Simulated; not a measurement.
# SiO2 (P3_121): Ta_Si, q = 0, part 2 of 2

One charge state (0) of a substitutional impurity in SiO2 (P3_121), run in a cell of 72 host atoms with 1 Si taken out and 1 Ta put in.

Plane-wave PAW DFT, r2SCAN; relaxation and single points of a defect supercell.

So far: Set-up; Geometry, r2SCAN.

**3. Levels and charges at this geometry**

Level of this step: plane-wave PAW DFT, r2SCAN; single point of a neutral defect supercell on the structure relaxed with r2SCAN; PAW set soft_1.

The relaxed structure is kept and the sampling changed to a 2×2×2 shifted mesh. This run also reports how far each state near the gap is spread, and the spin density at the nuclei.

The sampling is now a 2×2×2 shifted mesh.

q0_M1.point/input.yaml

```yaml
crystal:
  checkpoint: "../q0_M1.relax.run"
  host: checkpoint
basis:
  ecutwfc: 500
  xc_grid: 2
hamiltonian:
  xc: r2scan
  pseudopotentials: { kind: paw, paw: { folder: soft_1 } }
kpoints:
  mp_grid: { grid: [2, 2, 2], shift: [0.5, 0.5, 0.5] }
magnetization:
  spin_polarized: true
  initial_magnetization: 1
  spin_locking: { lock_magnetization: hard }
scf:
  occupations: { method: fermi_dirac, width: 0.01 }
  max_iter: 100
output:
  forces: true
  eigenvalues: true
  charged_corrections:
    epsilon: [2.49, 2.49, 2.52]
    static_epsilon: [4.64, 4.64, 4.86]
    defect_position: [0.265514, 0.265514, 0.5]
  eigenstates: { localisation: true }
  populations: true
  efg: {}
  band_densities: [{ bands: [v1, v1] }, { bands: [c1, c1] }]
  write_density: true
  write_potential: true
  volumetric_format: npy
  elf: true
checkpoint:
  read: "../q0_M1.relax.run"
  write: "../q0_M1.point.run"
  compress: false
  write_wavefunctions: false
  write_every: 100000
```

Launch:

```console
dft run input.yaml --threads 4 --pin off --max-ram 15073MiB --backend cpu --events-out ev --progress --plain --runs-dir out
```

Numbers of over 12 decimals in the logs are rounded to 6 here.

Output:

```text
[...]
crystal.checkpoint: the structure is that of <dir>, a `relax` run, at its step 10: its result, under r2scan at a charge of 0 e; 72 atoms read, 0 with a starting moment; crystal.structure_sha256 for this input is
Ta: output.efg is read without spin–orbit coupling, which moves field gradients at and beside such atoms by some per cent and up to a factor of two; PAW files take it under magnetization.noncollinear and magnetization.spin_orbit
[...]
Crystal: 72 atoms, lattice volume = 908.797 Å³
Basis set: ecut = 500 eV, 23025 PW (Γ), exchange–correlation on 144×144×160 points (8 copies of the dense FFT grid, shifted against one another)
Bands: 269, of which v1, the nominal top of the filled ones, is band 197 counted from 1 (196 counted from 0)
Symmetry: 1 space group operations
[...]
k-points: 4 of 8 (time reversal used)
[...]
Stability of the state it starts from, as read at its close in the collinear treatment: not read, because the mixer in use, unlike msr1, does not test its closes by its own steps (another_mixer); its run was given moments
Starting moments: Σ|m| = 1 μB on 72 of 72 sites; this step starts from the density that it was given
[...]
SCF iter   6: F=-52025.476305 eV  HF=-52025.476305 eV  |F-HF|=3.30e-9  |Δ(HF+E_count)|=   1.73e-8  Δρ=1.15e-6 (↑1.05e-6 ↓1.15e-6)  dr2=3.60e-8  dr2_τ=4.01e-10  dr2_m=4.53e-10  M=1.000 μB ∫|m|=1.053 μB  ethr=2.54e-11  ⟨swp⟩=12.6  Hψ=13893  notcnv=0
SCF 1 converged in 6 iterations: F = -52025.476305 eV  dr2 = 3.60e-8
[...]
this state was not tested for a lower state beside it, because the mixer in use, unlike msr1, does not test its closes by its own steps (another_mixer; see scf.mixing.algorithm and scf.lower_state_search)
SCF converged after 6 iterations
Magnetization: 1.0000 μB (197.0000 up, 196.0000 down)
Absolute magnetization: 1.0585 μB (∫|ρ↑−ρ↓|, with the PAW one-centre terms)
[...]
Per-site moments (μB) at R_I (Å): [(-1.4292080838180994e-6, 0.665946), (0.00142411, 0.658437), (-6.860024997773565e-6, 0.664768), [... 69 left out ...]
Free energy (F): -52025.476305 eV
[...]
Internal energy: -52025.476305 eV  (E = F + TS)
E sigma→0 (E₀):  -52025.476305 eV
Fermi energy:    7.902856 (↑ 7.902856, ↓ 5.580857) eV
[...]
--- Forces (eV/Å), atoms counted from 1 ---
  atom   1  Si    -0.00116912    -0.00152922    -0.00027074
  atom   2  Si    -0.00622114    -0.00410769    -0.00287857
  [... 1 atom left out ...]
  atom   4  O      0.00228837     0.00328674     0.00967276
  [... 3 atoms left out ...]
  atom   8  O      0.00772708     0.00143996     0.00256669
  atom   9  O      0.00117101    -0.00476863     0.00505266
  atom  10  Ta    -0.00323649    -0.00342391     0.00105556
  [... 1 atom left out ...]
  atom  12  Si     0.00132077    -0.00735933     0.00385403
  [... 1 atom left out ...]
  atom  14  O     -0.00456684    -0.00129637    -0.00586685
  [... 1 atom left out ...]
  atom  16  O     -0.00181586     0.00327706    -0.01065674
  [... 13 atoms left out ...]
  atom  30  Si    -0.00338671     0.00124456     0.00899890
  [... 7 atoms left out ...]
  atom  38  Si     0.00293560    -0.00430784    -0.00965367
  [... 34 atoms left out ...]
  max |Σ_I F_I| component: 1.06e-3 eV/Å
--- PAW observables at the nuclei: V_zz in 10²¹ V/m², potentials from the cell's mean, atoms counted from 1 ---
  [... 2 lines on atoms farther from the defect left out ...]
  atom   2  Si V_zz =    -0.593319   η = 0.6150   by run symmetry: allowed
            electrostatic potential = -1354.807465 V   contact ρ = 12845.580496 e/Å³   contact ρ_s (e/Å³): all electrons +0.065527, valence +0.065932
  [... 2 lines on atoms farther from the defect left out ...]
  atom   4  O  V_zz =    +5.695409   η = 0.6629   by run symmetry: allowed
[...]
atom   8  O  V_zz =    +9.447996   η = 0.0627   by run symmetry: allowed
[...]
atom   9  O  V_zz =    +4.644210   η = 0.3412   by run symmetry: allowed
[...]
atom  10  Ta V_zz =    +8.492343   η = 0.4535   by run symmetry: allowed
[...]
atom  12  Si V_zz =    -0.595550   η = 0.6227   by run symmetry: allowed
[...]
atom  14  O  V_zz =    +4.658316   η = 0.3381   by run symmetry: allowed
[...]
atom  16  O  V_zz =    +5.703008   η = 0.6585   by run symmetry: allowed
[...]
atom  30  Si V_zz =    -1.316597   η = 0.2764   by run symmetry: allowed
[...]
atom  38  Si V_zz =    -1.318987   η = 0.2721   by run symmetry: allowed
[...]
--- Band table (eV; the first three rows and the last of 8) ---
[...]
[... further k-points left out ...]
--- Löwdin populations: 72 sites ---
  site symbol       q [e]    m [muB]
     0     Si      2.1971     0.0000
     1     Si      2.2291     0.0085
  [... 1 atom left out ...]
     3      O      6.7201     0.0289
  [... 3 atoms left out ...]
     7      O      6.7904     0.0016
     8      O      6.7204     0.0244
     9     Ta     11.4190     0.8415
  [... 1 atom left out ...]
    11     Si      2.2290     0.0085
  [... 1 atom left out ...]
    13      O      6.7204     0.0244
  [... 1 atom left out ...]
    15      O      6.7201     0.0290
  [... 13 atoms left out ...]
    29     Si      2.2312    -0.0007
  [... 7 atoms left out ...]
    37     Si      2.2314    -0.0007
  [... 34 atoms left out ...]
  spilling = 0.013120 (of n_electrons = 393.000000)
--- Band densities, each state counted as filled ---
  window                                       electrons  max residual (eV)  cut levels
  bands: [v1, v1]                    1.000000 + 1.000000             1.4e-4           0
  bands: [c1, c1]                    1.000000 + 1.000000             1.5e-4           0
```

Wall time 4 min (4 threads of Arm Neoverse V1, shared host); peak memory 6.3 GiB; 16 min of CPU time.

Reading the cycles: dr2 is the Hartree energy of the density residual (eV), the measure of convergence; HF is the Harris–Foulkes estimate of the energy, which meets the free energy F at convergence.

Under r2SCAN at a 2×2×2 shifted mesh the largest force component on this structure is 0.01 eV/Å.

From eigenstates.tsv, first k-point; energies on the run's zero. The participation number counts the atoms that a state is spread over, of 72; bands count from 0.

```tsv
spin	band	energy (eV)	occupation	participation	largest share on	share
down	190	2.114	1.00	35.9	O5	0.05
down	191	2.139	1.00	38.9	O16	0.06
down	192	2.172	1.00	36.3	O63	0.06
down	193	2.193	1.00	33.7	O44	0.06
down	194	2.210	1.00	26.7	O32	0.11
down	195	2.239	1.00	24.3	O45	0.10
down	196	8.923	0.00	2.5	Ta10	0.61
down	197	9.170	0.00	3.7	Ta10	0.50
down	198	9.718	0.00	23.3	Ta10	0.18
down	199	9.843	0.00	3.6	Ta10	0.51
down	200	9.882	0.00	3.9	Ta10	0.48
up	191	2.126	1.00	37.2	O16	0.06
up	192	2.163	1.00	36.0	O63	0.06
up	193	2.181	1.00	37.5	O62	0.05
up	194	2.201	1.00	40.4	O34	0.05
up	195	2.223	1.00	33.5	O45	0.07
up	196	7.217	1.00	2.6	Ta10	0.59
up	197	8.593	0.00	2.5	Ta10	0.62
up	198	9.538	0.00	5.3	Ta10	0.41
up	199	9.616	0.00	3.6	Ta10	0.50
up	200	9.709	0.00	17.8	Ta10	0.21
up	201	9.932	0.00	5.1	Ta10	0.41
```

Under r2SCAN at the first k-point of a 2×2×2 shifted mesh, the highest filled state is spin up, spread over 3 of 72 atoms, and the lowest empty one, 1.38 eV above it, is spin up, spread over 2 of 72 atoms.

Löwdin populations of the atoms near the centre, and their excess over far atoms of the same element, which can also hold differences between inequivalent host sites (the log counts sites from 0):

```tsv
atom	distance from the centre (Å)	electrons	excess
Ta10	0.17	11.419	-
O16	1.79	6.720	-0.071
O4	1.79	6.720	-0.071
O9	2.00	6.720	-0.071
O14	2.01	6.720	-0.071
Si12	3.17	2.229	0.029
Si2	3.18	2.229	0.029
Si38	3.19	2.231	0.032
```

The largest moments in the atoms' spheres: Ta10 0.30, O16 0.02, O4 0.02, O9 0.02, O14 0.02, O32 0.00 μB.

Isotropic hyperfine couplings from the contact spin densities (Fermi contact term with core polarisation, no dipolar part), the largest:

```tsv
atom	isotope	distance from the centre (Å)	contact spin density (e/Å³)	A (MHz)
Ta10	181Ta	0.17	5.39	432.9
O16	17O	1.79	0.239	-21.4
O4	17O	1.79	0.236	-21.2
Si30	29Si	3.20	0.0917	-12.1
Si38	29Si	3.19	0.0904	-11.9
Si12	29Si	3.17	0.0678	-8.9
Si2	29Si	3.18	0.0655	-8.6
O32	17O	3.49	0.0518	-4.7
O45	17O	3.50	0.0516	-4.6
O26	17O	3.53	0.0506	-4.5
```

Spin density in the ac plane at fractional y = 0.266, through the centre, with atoms of Si and O and Ta within 0.45 Å of it.

Values in e/Å³, 13 rows by 16 columns, each cell a mean:
```
0.00 0.00 0.00 0.00 0.00 0.00 0.00 0.00 0.00 0.00 0.00 0.00 0.00 0.00 0.00 0.00
0.00 0.00 0.00 0.00 0.00 0.00 0.00 0.00 0.00 0.00 0.00 0.00 0.00 0.00 0.00 0.00
0.00 0.00 0.00 0.00 0.00 0.00 0.00 0.00 0.00 0.00 0.00 0.00 0.00 0.00 0.00 0.00
0.00 0.00 0.00 0.00 0.00 0.00 0.00 0.00 0.00 0.00 0.00 0.00 0.00 0.00 0.00 0.00
0.00 0.00 0.01 0.04 0.05 0.01 0.00 0.00 0.00 0.00 0.00 0.00 0.00 0.00 0.00 0.00
0.00 0.00 0.01 0.12 0.21 0.03 0.00 0.00 0.00 0.00 0.00 0.00 0.00 0.00 0.00 0.00
0.00 0.00 0.01 0.07 0.09 0.09 0.01 0.00 0.01 0.00 0.00 0.00 0.00 0.00 0.00 0.00
0.00 0.00 0.00 0.02 0.28 0.20 0.01 0.01 0.00 0.00 0.00 0.00 0.00 0.00 0.00 0.00
0.00 0.00 0.00 0.00 0.03 0.03 0.01 0.00 0.00 0.00 0.00 0.00 0.00 0.00 0.00 0.00
0.00 0.00 0.00 0.00 0.00 0.00 0.00 0.00 0.00 0.00 0.00 0.00 0.00 0.00 0.00 0.00
0.00 0.00 0.00 0.00 0.00 0.00 0.00 0.00 0.00 0.00 0.00 0.00 0.00 0.00 0.00 0.00
0.00 0.00 0.00 0.00 0.00 0.00 0.00 0.00 0.00 0.00 0.00 0.00 0.00 0.00 0.00 0.00
0.00 0.00 0.00 0.00 0.00 0.00 0.00 0.00 0.00 0.00 0.00 0.00 0.00 0.00 0.00 0.00
```
Columns run along a (9.8 Å), rows up along c (10.8 Å). Atoms in or near the plane, at fractional coordinates: Si at (0.27, 0.00), Si at (0.99, 0.33), O at (0.48, 0.46), Ta at (0.28, 0.50), Si at (0.01, 0.83), O at (0.43, 0.94), Si at (0.77, 0.99), Si at (0.52, 0.33), O at (0.94, 0.44), Si at (0.77, 0.50), Si at (0.50, 0.83), O at (0.93, 0.93).

ELF of down spins in the ac plane at fractional y = 0.266, through the centre, with atoms of Si and O and Ta within 0.45 Å of it. It is the smooth field of the valence electrons, not physical close to the nuclei.

Ten even steps from '0' (0.01) to '9' (0.83), each cell a mean:
```
6115775228989961146642289999
6258999528978962489994289779
5279999514899942799995158999
2158998401466312699984015774
2223565200011233245652001111
6752000000003688521100000014
7874000000014799730000000025
7763001220003687520001210014
4430001221000243200012331001
0000001121000000000113431000
0000037887125531001112221222
3000069558369995001112237888
5114337777489896114542279999
5248854563489996248995279889
4379996200368973389997137999
1268998400124321379996103663
3224554200001123235664000111
8741000000001478631110000025
9863000000001588841000000037
8862001221001478630000000036
5420002343100144200011210003
0000012454100000000012320000
0000111222223200000112211221
3001211323789840001112237887
```
Columns run along a (9.8 Å), rows up along c (10.8 Å). Atoms in or near the plane, at fractional coordinates: Si at (0.27, 0.00), Si at (0.99, 0.33), O at (0.48, 0.46), Ta at (0.28, 0.50), Si at (0.01, 0.83), O at (0.43, 0.94), Si at (0.77, 0.99), Si at (0.52, 0.33), O at (0.94, 0.44), Si at (0.77, 0.50), Si at (0.50, 0.83), O at (0.93, 0.93).

ELF in the ac plane at fractional y = 0.266, through the centre, with atoms of Si and O and Ta within 0.45 Å of it. It is the smooth field of the valence electrons, not physical close to the nuclei.

Ten even steps from '_' (0.01) to '@' (0.83), each cell a mean:
```
**....++####++::::%%@@%%@@@@**....==****==::::%%@@@@@@@@
**::++%%@@@@@@++::%%@@##%%@@**::==%%@@@@@@==::%%@@####@@
++::##@@@@@@@@++..==%%@@@@@@==::##@@@@@@@@++..++%%@@@@@@
::..++%%@@@@%%==__..==****--..::**@@@@@@%%==__..++####==
::::::--++++++::______....::----::==++**++::____........
**##++::________________--**%%%%++::....____________..==
##%%##==______________..==##@@@@##--________________::++
####**::____......______--**%%##++::______..::..____..==
====::____..::--::..______::==--::______..::----..____..
__________..==++--..__________________....--==--..______
__________--##%%%%**..::==++==..____......::::::..::::::
--________**@@++++%%==++@@@@@@++____......::::--##%%%%##
++....----==##**####--%%@@%%@@**....==++==::::##@@@@@@@@
++::==##%%++--**@@**--%%@@@@@@++::==%%@@@@++::##@@%%%%@@
==--##@@@@@@++--**++--++%%@@##----%%@@@@@@##..--##@@@@@@
..::**%%@@%%**::----..::----::..--##@@@@@@**..__--****--
--::::==++++--..________....::--::--++****==______......
%%##==..________________..==##%%**--......__________::++
@@%%**--________________..++%%%%%%==..______________--##
%%%%**::____..::::..____..==##%%**--________________--**
++==::______::--==--..____..====::______....::..______--
__________..::==++==..__________________..::--::________
________......::::::::::--::__________....::::....::::..
--____..::....--::--##%%@@%%==______......::::--##%%%%##
```
Columns run along a (9.8 Å), rows up along c (10.8 Å). Atoms in or near the plane, at fractional coordinates: Si at (0.27, 0.00), Si at (0.99, 0.33), O at (0.48, 0.46), Ta at (0.28, 0.50), Si at (0.01, 0.83), O at (0.43, 0.94), Si at (0.77, 0.99), Si at (0.52, 0.33), O at (0.94, 0.44), Si at (0.77, 0.50), Si at (0.50, 0.83), O at (0.93, 0.93).

**4. What came out**

```json
{
 "charge": "0",
 "total moment": "1.00 μB, locked in the input",
 "energy gained in the first finished relaxation of this state as set up": "11.09 eV, from the randomly displaced start",
 "largest displacement from the ideal sites": "0.50 Å",
 "neighbours of Ta10": "O 1.90, O 1.90, O 1.90, O 1.90, Si 3.14, Si 3.14 Å",
 "move of Ta10 off its site": "0.17 Å",
 "highest filled state at the first k-point": "spin up, spread over 3 of 72 atoms",
 "lowest empty state at the first k-point": "1.38 eV above it, spin up, spread over 2 of 72 atoms",
 "largest contact hyperfine coupling": "433 MHz (181Ta, Ta10)"
}
```

**Reading.** At charge 0 the cell relaxes by 11.09 eV from its start (a figure that depends in part on that start) in its first finished relaxation; after the last one (r2SCAN) atoms stand up to 0.50 Å from the ideal sites; at the first k-point the highest filled state is spread over 3 of 72 atoms and the lowest empty one lies 1.38 eV above it. The energy fell by 11.093 eV from the randomly displaced start; against the sites as typed, O9 ends farthest off, by 0.50 Å, once the mean shift is taken out. Keep in mind: r2SCAN makes the gap too small and tends to spread out bound carriers; spin–orbit coupling, which can matter with heavy atoms, is left out.

[Logs are printed without paths, hosts, clocks, repeated set-up lines and the standing remarks that a program may print on its own settings, such as how far it seeks lower states.]

[Hosts, paths, dates, database ids (printed as entryN), source tags and the programs' standing remarks are cut or masked in the printed files.]

[A defect's name tells the site on which it was built; relaxed atoms can leave that site.]

[For some hosts the program warned that the k-mesh of the response run may be too coarse for force constants and the static dielectric constant; such warnings are not shown here.]
